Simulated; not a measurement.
## H_i (bond centre, by P) (−1) in a 54-atom cell of BP (F-43m)

Aim: the structure, spin and electronic states of H_i (bond centre, by P) in BP (F-43m) with charge −1. The model is a cell of 54 host atoms with 1 H put in.

Calculated with an electronic-structure code; plane-wave PAW DFT, r2SCAN and HSE06; relaxation and single points of a defect supercell at fixed charge in a uniform background.

## (1) Set-up

The cell holds 55 atoms: 27 B, 27 P and 1 H. Its edges and angles: a = 9.623 Å, b = 9.623 Å, c = 9.623 Å, α = 60.0°, β = 60.0°, γ = 60.0°. It derives from BP (space group F-43m). Nearest the centre at fractional (0.292, 0.625, 0.625): H55 at 0.00 Å, B35 at 0.98 Å, P10 at 0.98 Å, P28 at 2.47 Å, P16 at 2.47 Å, P12 at 2.47 Å, B29 at 2.47 Å, B33 at 2.47 Å. The cell carries charge −1.

As a file:

```xyz
55
Lattice="0.0000 6.8046 6.8046 6.8046 0.0000 6.8046 6.8046 6.8046 0.0000" Properties=species:S:1:pos:R:3 pbc="T T T"
B     0.0000    0.0000    0.0000
P     3.4023    3.4023    3.4023
B     2.2682    2.2682    0.0000
P     5.6705    5.6705    3.4023
B     4.5364    4.5364    0.0000
P     7.9386    7.9386    3.4023
B     2.2682    0.0000    2.2682
P     5.6705    3.4023    5.6705
B     4.5364    2.2682    2.2682
P     7.9386    5.6705    5.6705
B     6.8046    4.5364    2.2682
P    10.2068    7.9386    5.6705
B     4.5364    0.0000    4.5364
P     7.9386    3.4023    7.9386
B     6.8046    2.2682    4.5364
P    10.2068    5.6705    7.9386
B     9.0727    4.5364    4.5364
P    12.4750    7.9386    7.9386
B     0.0000    2.2682    2.2682
P     3.4023    5.6705    5.6705
B     2.2682    4.5364    2.2682
P     5.6705    7.9386    5.6705
B     4.5364    6.8046    2.2682
P     7.9386   10.2068    5.6705
B     2.2682    2.2682    4.5364
P     5.6705    5.6705    7.9386
B     4.5364    4.5364    4.5364
P     7.9386    7.9386    7.9386
B     6.8046    6.8046    4.5364
P    10.2068   10.2068    7.9386
B     4.5364    2.2682    6.8046
P     7.9386    5.6705   10.2068
B     6.8046    4.5364    6.8046
P    10.2068    7.9386   10.2068
B     9.0727    6.8046    6.8046
P    12.4750   10.2068   10.2068
B     0.0000    4.5364    4.5364
P     3.4023    7.9386    7.9386
B     2.2682    6.8046    4.5364
P     5.6705   10.2068    7.9386
B     4.5364    9.0727    4.5364
P     7.9386   12.4750    7.9386
B     2.2682    4.5364    6.8046
P     5.6705    7.9386   10.2068
B     4.5364    6.8046    6.8046
P     7.9386   10.2068   10.2068
B     6.8046    9.0727    6.8046
P    10.2068   12.4750   10.2068
B     4.5364    4.5364    9.0727
P     7.9386    7.9386   12.4750
B     6.8046    6.8046    9.0727
P    10.2068   10.2068   12.4750
B     9.0727    9.0727    9.0727
P    12.4750   12.4750   12.4750
H     8.5057    6.2375    6.2375
```

Screening for the image-charge correction: ε∞ = 9.31, ε0 = 9.42, computed on the host (DFPT, PBEsol, on the r2SCAN cell), and a cell off the functional's own equilibrium shifts the ionic part.

The cell's shortest repeat is 9.6 Å.

## (2) Relaxation, r2SCAN

Random displacements of about 0.05 Å break the site symmetry at the start, so that the relaxation can reach a distorted minimum if there is one. Forces are taken on a 2×2×2 shifted mesh. The cell holds 1 electron more than the neutral one, with a uniform background that keeps it neutral on the whole.

Input file qm1.relax/input.yaml:

```yaml
crystal:
  lattice:
    - [0.0, 2.26818541, 2.26818541]
    - [2.26818541, 0.0, 2.26818541]
    - [2.26818541, 2.26818541, 0.0]
  atoms:
    - { symbol: B, position: [0.0, 0.0, 0.0] }
    - { symbol: P, position: [0.75, 0.75, 0.75] }
  supercell: [3, 3, 3]
  defects: [{ interstitial: { symbol: H, position: [0.291667, 0.625, 0.625] } }]
total_charge: -1
basis:
  ecutwfc: 500
  xc_grid: 2
hamiltonian:
  xc: r2scan
  pseudopotentials: { kind: paw, paw: { folder: soft_1 } }
kpoints:
  mp_grid: { grid: [2, 2, 2], shift: [0.5, 0.5, 0.5] }
scf:
  occupations: { method: fixed }
  max_iter: 80
output:
  forces: true
  charged_corrections:
    epsilon: 9.31
    static_epsilon: 9.42
    defect_position: [0.291667, 0.625, 0.625]
relax:
  f_tol: 0.02
  max_steps: 60
  random_displacement: { amplitude: 0.05, seed: 5827 }
checkpoint:
  write: "../qm1.relax.run"
  compress: false
  write_wavefunctions: true
  write_every: 100000
```

Command:

```bash
dft run input.yaml --threads 4 --pin off --max-ram 14131MiB --backend cpu --events-out ev --progress --plain --runs-dir out
```

Numbers of over 12 decimals in the logs are rounded to 6 here.

What it wrote:

```text
[... repeated set-up lines and file paths are left out, and long positions are rounded to six places ...]
Engine: dft, aarch64-unknown-linux-gnu
Pseudopotentials: kind: paw
Pseudopotential: B, paw, valence charge 3, recommended cutoff 500 eV (meta_gga), soft_1/B.paw
Pseudopotential: P, paw, valence charge 5, recommended cutoff 500 eV (meta_gga), soft_1/P.paw
Pseudopotential: H, paw, valence charge 1, recommended cutoff 500 eV (meta_gga), soft_1/H.paw
Functional definition: r2SCAN
  parameter k0 = 0.174
  parameter k1 = 0.065
  parameter a1 = 4.9479
  exchange = r2scan_x(k0 = k0, k1 = k1, a1 = a1)
  correlation = r2scan_c
Crystal: 55 atoms, lattice volume = 630.129 Å³
Basis set: ecut = 500 eV, 16049 PW (Γ), exchange–correlation on 144×144×144 points (8 copies of the dense FFT grid, shifted against one another)
Bands: 164, of which v1, the nominal top of the filled ones, is band 109 counted from 1 (108 counted from 0)
Symmetry: 1 space group operations
k-points: 4 of 8 (time reversal used)
Non-local potential: B, projectors of the file, l = 0: 2, l = 1: 2, l = 2: 1
Non-local potential: P, projectors of the file, l = 0: 2, l = 1: 2, l = 2: 1
Non-local potential: H, projectors of the file, l = 0: 2, l = 1: 1
PAW form: soft (Blöchl's): semilocal exchange-correlation on the pseudo side does not see the compensation charge
PAW frozen core: B, regenerated for the run's functional (the file was generated under x = pbe(κ = 0.804, μ = 0.219515), c = pbe(β = 0.066725))
PAW frozen core: P, regenerated for the run's functional (the file was generated under x = pbe(κ = 0.804, μ = 0.219515), c = pbe(β = 0.066725))
PAW one-centre angular grid: B, 302 points (default); XC on 223 of its mesh's 2233 points in the sphere
PAW one-centre angular grid: P, 302 points (default); XC on 160 Gauss nodes
PAW one-centre angular grid: H, 302 points (default); XC on 160 Gauss nodes
Initial density: superposition of atomic densities (chi_scale 0.1, normalization cell, long waves kept (reshape's long-wave potential 0.01 eV rms))
Initial wavefunctions: pseudopotential atomic-orbital guess
Functional: x = r2scan, c = r2scan; τ floored in thin density (d = 2e-4 eV/Å³)
SCF iter   1: F=—  HF=-24757.320672 eV  |F-HF|=—  |Δ(HF+E_count)|=         —  Δρ=8.85e-2  dr2=5.17e1  dr2_τ=6.02e0  ethr=3.10e-3  ⟨swp⟩=5.8  Hψ=2329  notcnv=0  defer=203
preconditioner: auto → Resta (q_TF=auto, 2.286 Å⁻¹)  ε∞=4.4  [insulator: Δε(μ)=0.053 eV  Ē_g=11.788 eV  n_scr=136 (ndim 8)  ℏωp=21.8 eV  f_vac=0.000  ε∞_Penn≈4.4]
SCF iter   2: F=—  HF=-24747.716772 eV  |F-HF|=—  |Δ(HF+E_count)|=    9.60e0  Δρ=4.39e-2  dr2=1.12e1  dr2_τ=2.66e-1  ethr=3.10e-3  ⟨swp⟩=3.0  Hψ=1164  notcnv=0  defer=210
SCF iter   3: F=—  HF=-24746.534067 eV  |F-HF|=—  |Δ(HF+E_count)|=    1.18e0  Δρ=8.46e-3  dr2=4.81e-1  dr2_τ=1.68e-2  ethr=3.10e-3  ⟨swp⟩=2.0  Hψ=924  notcnv=0  defer=198
SCF iter   4: F=—  HF=-24746.553095 eV  |F-HF|=—  |Δ(HF+E_count)|=   1.90e-2  Δρ=1.45e-3  dr2=9.37e-3  dr2_τ=6.89e-4  ethr=2.21e-4  ⟨swp⟩=3.8  Hψ=915  notcnv=0  defer=212
SCF iter   5: F=—  HF=-24746.557028 eV  |F-HF|=—  |Δ(HF+E_count)|=   3.93e-3  Δρ=2.42e-4  dr2=6.00e-4  dr2_τ=3.62e-5  ethr=4.30e-6  ⟨swp⟩=2.5  Hψ=1103  notcnv=0  defer=212
SCF iter   6: F=—  HF=-24746.557053 eV  |F-HF|=—  |Δ(HF+E_count)|=   2.50e-5  Δρ=5.60e-5  dr2=2.77e-5  dr2_τ=1.11e-6  ethr=2.75e-7  ⟨swp⟩=3.0  Hψ=764  notcnv=0  defer=212
SCF iter   7: F=-24746.557054 eV  HF=-24746.557055 eV  |F-HF|=7.95e-7  |Δ(HF+E_count)|=   1.48e-6  Δρ=1.09e-5  dr2=1.27e-6  dr2_τ=5.64e-8  ethr=4.59e-9  ⟨swp⟩=6.0  Hψ=2167  notcnv=0
SCF 1 converged in 7 iterations: F = -24746.557054 eV  dr2 = 1.27e-6
  greatest PAW one-centre occupation: 0.783 electrons in one spin orbital (limit 2), on the P atom at site 9 (counted from 0), in its partial waves of l = 0
relax step   1: F+E_penalty+E_count = -24746.55705407 eV  Δ(F+E_penalty+E_count) = +0.000e0 eV  max|allowed force component| = 1.334e1 eV/Å  Δτ_max = 0.0000 Å  (7 SCF iters, dr2 threshold 1.00e-5 eV, accepted)
[... the SCF cycles and remarks between the steps are left out from here to the last step ...]
relax step   2: F+E_penalty+E_count = -24750.62113594 eV  Δ(F+E_penalty+E_count) = -4.064e0 eV  max|allowed force component| = 6.585e0 eV/Å  Δτ_max = 0.1408 Å  (5 SCF iters, dr2 threshold 1.00e-4 eV, accepted)
relax step   3: F+E_penalty+E_count = -24752.40620914 eV  Δ(F+E_penalty+E_count) = -1.785e0 eV  max|allowed force component| = 3.177e0 eV/Å  Δτ_max = 0.2000 Å  (6 SCF iters, dr2 threshold 1.00e-4 eV, accepted)
relax step   4: F+E_penalty+E_count = -24753.02209422 eV  Δ(F+E_penalty+E_count) = -6.159e-1 eV  max|allowed force component| = 1.138e0 eV/Å  Δτ_max = 0.1355 Å  (6 SCF iters, dr2 threshold 1.00e-4 eV, accepted)
relax step   5: F+E_penalty+E_count = -24753.11637900 eV  Δ(F+E_penalty+E_count) = -9.428e-2 eV  max|allowed force component| = 8.160e-1 eV/Å  Δτ_max = 0.0750 Å  (5 SCF iters, dr2 threshold 1.00e-4 eV, accepted)
relax step   6: F+E_penalty+E_count = -24753.20322819 eV  Δ(F+E_penalty+E_count) = -8.685e-2 eV  max|allowed force component| = 4.424e-1 eV/Å  Δτ_max = 0.0866 Å  (5 SCF iters, dr2 threshold 8.54e-5 eV, accepted)
relax step   7: F+E_penalty+E_count = -24753.20368424 eV  Δ(F+E_penalty+E_count) = -4.560e-4 eV  max|allowed force component| = 2.121e-1 eV/Å  Δτ_max = 0.0559 Å  (4 SCF iters, dr2 threshold 5.75e-5 eV, accepted)
relax step   8: F+E_penalty+E_count = -24753.21716565 eV  Δ(F+E_penalty+E_count) = -1.348e-2 eV  max|allowed force component| = 5.891e-2 eV/Å  Δτ_max = 0.0287 Å  (4 SCF iters, dr2 threshold 1.03e-5 eV, accepted)
SCF iter   1: F=—  HF=-24753.218050 eV  |F-HF|=—  |Δ(HF+E_count)|=         —  Δρ=2.38e-4  dr2=4.57e-4  dr2_τ=2.05e-4  ethr=2.05e-6  ⟨swp⟩=5.8  Hψ=1321  notcnv=0  defer=212
SCF iter   2: F=—  HF=-24753.218155 eV  |F-HF|=—  |Δ(HF+E_count)|=   1.05e-4  Δρ=1.27e-4  dr2=8.21e-5  dr2_τ=1.35e-6  ethr=2.10e-7  ⟨swp⟩=2.0  Hψ=959  notcnv=0  defer=212
SCF iter   3: F=—  HF=-24753.217947 eV  |F-HF|=—  |Δ(HF+E_count)|=   2.08e-4  Δρ=2.95e-5  dr2=4.11e-6  dr2_τ=1.88e-7  ethr=3.77e-8  ⟨swp⟩=2.0  Hψ=813  notcnv=0  defer=211
SCF iter   4: F=—  HF=-24753.217948 eV  |F-HF|=—  |Δ(HF+E_count)|=   1.39e-6  Δρ=6.00e-6  dr2=2.02e-7  dr2_τ=1.02e-8  ethr=1.88e-9  ⟨swp⟩=3.0  Hψ=874  notcnv=0  defer=211
SCF iter   5: F=-24753.217948 eV  HF=-24753.217948 eV  |F-HF|=3.17e-9  |Δ(HF+E_count)|=   1.13e-7  Δρ=1.45e-6  dr2=1.90e-8  dr2_τ=9.11e-10  ethr=4.59e-11  ⟨swp⟩=5.8  Hψ=2056  notcnv=0
SCF 9 converged in 5 iterations: F = -24753.217948 eV  dr2 = 1.90e-8
relax step   9: F+E_penalty+E_count = -24753.21794832 eV  Δ(F+E_penalty+E_count) = -7.827e-4 eV  max|allowed force component| = 3.965e-3 eV/Å  Δτ_max = 0.0105 Å  (5 SCF iters, accepted)
NSCF: frozen V_eff on 4 k-points
the band table was solved once a step of the walk had ended and its energy, with any forces and stress, was formed, with the checks that follow a solve (3985 applications of the Hamiltonian). They found nothing against the state; [...]
iter 1 solved again at ethr=8.75e-12 eV; its pass at ethr=3.10e-3 eV (dr2=1.91e-8 eV) is discarded
SCF iter   1: F=—  HF=-24753.217948 eV  |F-HF|=—  |Δ(HF+E_count)|=         —  Δρ=1.45e-6  dr2=1.90e-8  dr2_τ=9.12e-10  ethr=8.75e-12  ⟨swp⟩=1.0  Hψ=1828  notcnv=0
SCF iter   2: F=-24753.217948 eV  HF=-24753.217948 eV  |F-HF|=2.67e-9  |Δ(HF+E_count)|=   2.06e-9  Δρ=8.61e-7  dr2=4.07e-9  dr2_τ=1.10e-10  ethr=8.72e-12  ⟨swp⟩=4.0  Hψ=1432  notcnv=0
SCF 10 converged in 2 iterations: F = -24753.217948 eV  dr2 = 4.07e-9
NSCF: frozen V_eff on 4 k-points
the band table was solved once a step of the walk had ended and its energy, with any forces and stress, was formed, with the checks that follow a solve (2482 applications of the Hamiltonian). They found nothing against the state; [...]
SCF converged after 2 iterations
Free energy (F): -24753.217948 eV
Harris-Foulkes:  -24753.217948 eV  (|F-HF|=2.67e-9)
Internal energy: -24753.217948 eV  (E = F + TS)
E sigma→0 (E₀):  -24753.217948 eV
Fermi energy:    10.316914 eV
--- Per-component energies (eV) ---
  E_band       = 522.134238
  E_kinetic    = 3305.469743
  E_local      = -1670.224452  (includes V_loc(G=0)·N_el)
  E_nonlocal   = 1053.797979
  E_hartree    = 477.179008
  E_xc         = -2765.462946
  E_vxc        = -2978.509996  (∫ρ·V_xc dr)
  E_paw        = -17433.922642  (= ΣΔE_a)
  E_vpaw       = -278.327233  (= ΣTr[D̂ρ^β])
  E_aug_tail   = -0.000077  (compensation charges beyond the density's cutoff)
  E_vtau       = 135.570245  (kinetic-family band-sum trace: ∫τ·v_τ [+ j·A + Jᵃ·Aᵃ] dr)
  E_ewald      = -7717.103879
  E_core_change = -2.950681  (= ΣΔE_core)
  E_smearing   = -0.000000  (= −TS)
  E_closure    = 0.000000  (closes the sum)
  E_deformation_potential = -16.295632  (in the stress; not in F)
  Σ components = -24753.217948   (vs F -24753.217948, Δ=0.00e0)
--- Forces (eV/Å), atoms counted from 1 ---
  atom   1  B      0.00083719    -0.00035158    -0.00027072
  atom   2  P     -0.00061885    -0.00089050    -0.00072327
  [... 7 atoms left out ...]
  atom  10  P      0.00286696     0.00301753     0.00142763
  [... 1 atom left out ...]
  atom  12  P     -0.00111753    -0.00111156     0.00066947
  [... 3 atoms left out ...]
  atom  16  P     -0.00052282     0.00202710    -0.00012725
  atom  17  B     -0.00400654    -0.00180463    -0.00159131
  [... 10 atoms left out ...]
  atom  28  P      0.00226917    -0.00059038    -0.00024894
  atom  29  B     -0.00167513    -0.00380309    -0.00153731
  [... 3 atoms left out ...]
  atom  33  B     -0.00176560    -0.00170984    -0.00400535
  [... 1 atom left out ...]
  atom  35  B     -0.00010147     0.00007189     0.00063676
  [... 11 atoms left out ...]
  atom  47  B      0.00024911    -0.00058237    -0.00027981
  [... 7 atoms left out ...]
  atom  55  H      0.00056514     0.00066005    -0.00001730
  max |Σ_I F_I| component: 6.85e-3 eV/Å
--- Charged-cell corrections in eV (Makov–Payne, q = -1.000 e, ε = 9.420) ---
  F (periodic)     = -24753.217948  (uncorrected; the corrections below are reported, never added to it)
  E_corr1          = +0.257494  (monopole, q²α_M/2εL)
  F Makov-Payne    = -24752.960454  (F + E_corr1; no measured alignment; for a localised charge, not one spread in a band: unchecked)
  no potential alignment in this run, which stands beside a crystal: run the host's input off dft write-host-input, and read the two finished runs by dft place-levels (neither reads a slab, a wire or a sheet, whose cell leaves a vacuum)
--- Band table (eV) ---
  k-point 0: bands = ["-6.9989", "-5.9759", "-5.3554", "-5.2888", [... 156 left out ...] "15.7649", "15.7649", "16.5615", "16.7881"]
  k-point 1: bands = ["-6.6515", "-6.3148", "-5.9531", "-5.6463", [... 156 left out ...] "15.6965", "15.7590", "15.8152", "15.8451"]
  [... further k-points left out ...]
--- Relaxed structure (9 steps of the walk, 9 accepted, 0 SCFs on fresh bases) ---
  F+E_penalty+E_count = -24753.21794832 eV   max|allowed force component| = 3.965e-3 eV/Å
  atoms:
    - { symbol: B, position: [2.7009117919406917e-5, 0.000558, 0.000941] }
    - { symbol: P, position: [0.250316, 0.250115, 0.250501] }
    [... 7 atoms left out ...]
    - { symbol: P, position: [0.221062, 0.555038, 0.555407] }
    [... 1 atom left out ...]
    - { symbol: P, position: [0.250949, 0.584922, 0.919772] }
    [... 3 atoms left out ...]
    - { symbol: P, position: [0.250942, 0.919386, 0.585304] }
    - { symbol: B, position: [-0.008619, 0.668301, 0.668681] }
    [... 10 atoms left out ...]
    - { symbol: P, position: [0.585411, 0.584915, 0.585303] }
    - { symbol: B, position: [0.334326, 0.325357, 0.668680] }
    [... 3 atoms left out ...]
    - { symbol: B, position: [0.334328, 0.668302, 0.325730] }
    [... 1 atom left out ...]
    - { symbol: B, position: [0.343849, 0.677825, 0.678213] }
    [... 11 atoms left out ...]
    - { symbol: B, position: [0.665681, 0.334853, 0.667488] }
    [... 7 atoms left out ...]
    - { symbol: H, position: [0.293575, 0.627562, 0.627911] }
```

Elapsed: 3.4 min, on 4 threads of Arm Neoverse V1, shared host; peak memory 3 GiB; 13 min of CPU time.

The steps of the relaxation:

```tsv
step	energy less that of the first step (eV)	largest force component (eV/Å)
1	0.0000	13.3424
2	-4.0641	6.5851
3	-5.8492	3.1769
4	-6.4650	1.1379
5	-6.5593	0.8160
6	-6.6462	0.4424
7	-6.6466	0.2121
8	-6.6601	0.0589
9	-6.6609	0.0040
```

The atoms that moved most (Å, from the sites as typed, ahead of the random displacement, the mean shift of all atoms taken out):

```tsv
atom	dx	dy	dz	length
P10	-0.387	-0.387	-0.387	0.670
B35	0.150	0.150	0.150	0.261
B33	-0.045	-0.045	0.021	0.066
B17	0.021	-0.045	-0.045	0.066
B29	-0.045	0.021	-0.045	0.066
H55	0.033	0.033	0.033	0.058
P12	0.028	0.028	0.020	0.044
P16	0.028	0.020	0.028	0.044
```

The largest force component ends at 0.0040 eV/Å, within the tolerance of 0.02 eV/Å. The energy fell by 6.66 eV, counted from the randomly displaced start.

Neighbours of H55 at the end:

```tsv
atom	distance (Å)
B35	1.185
P10	1.709
P16	2.467
P28	2.467
P12	2.468
B33	2.576
B17	2.576
B29	2.576
```

Among the bonds that opened: P10–B35 1.96 to 2.89 Å.

(Continued in part 2 of 2.)

[Logs are printed without paths, hosts, clocks, repeated set-up lines and the standing remarks that a program may print on its own settings, such as how far it seeks lower states.]

[Hosts, paths, dates, database ids (printed as entryN), source tags and the programs' standing remarks are cut or masked in the printed files.]

[A defect's name tells the site on which it was built; relaxed atoms can leave that site.]

[For some hosts the program warned that the k-mesh of the response run may be too coarse for force constants and the static dielectric constant; such warnings are not shown here.]
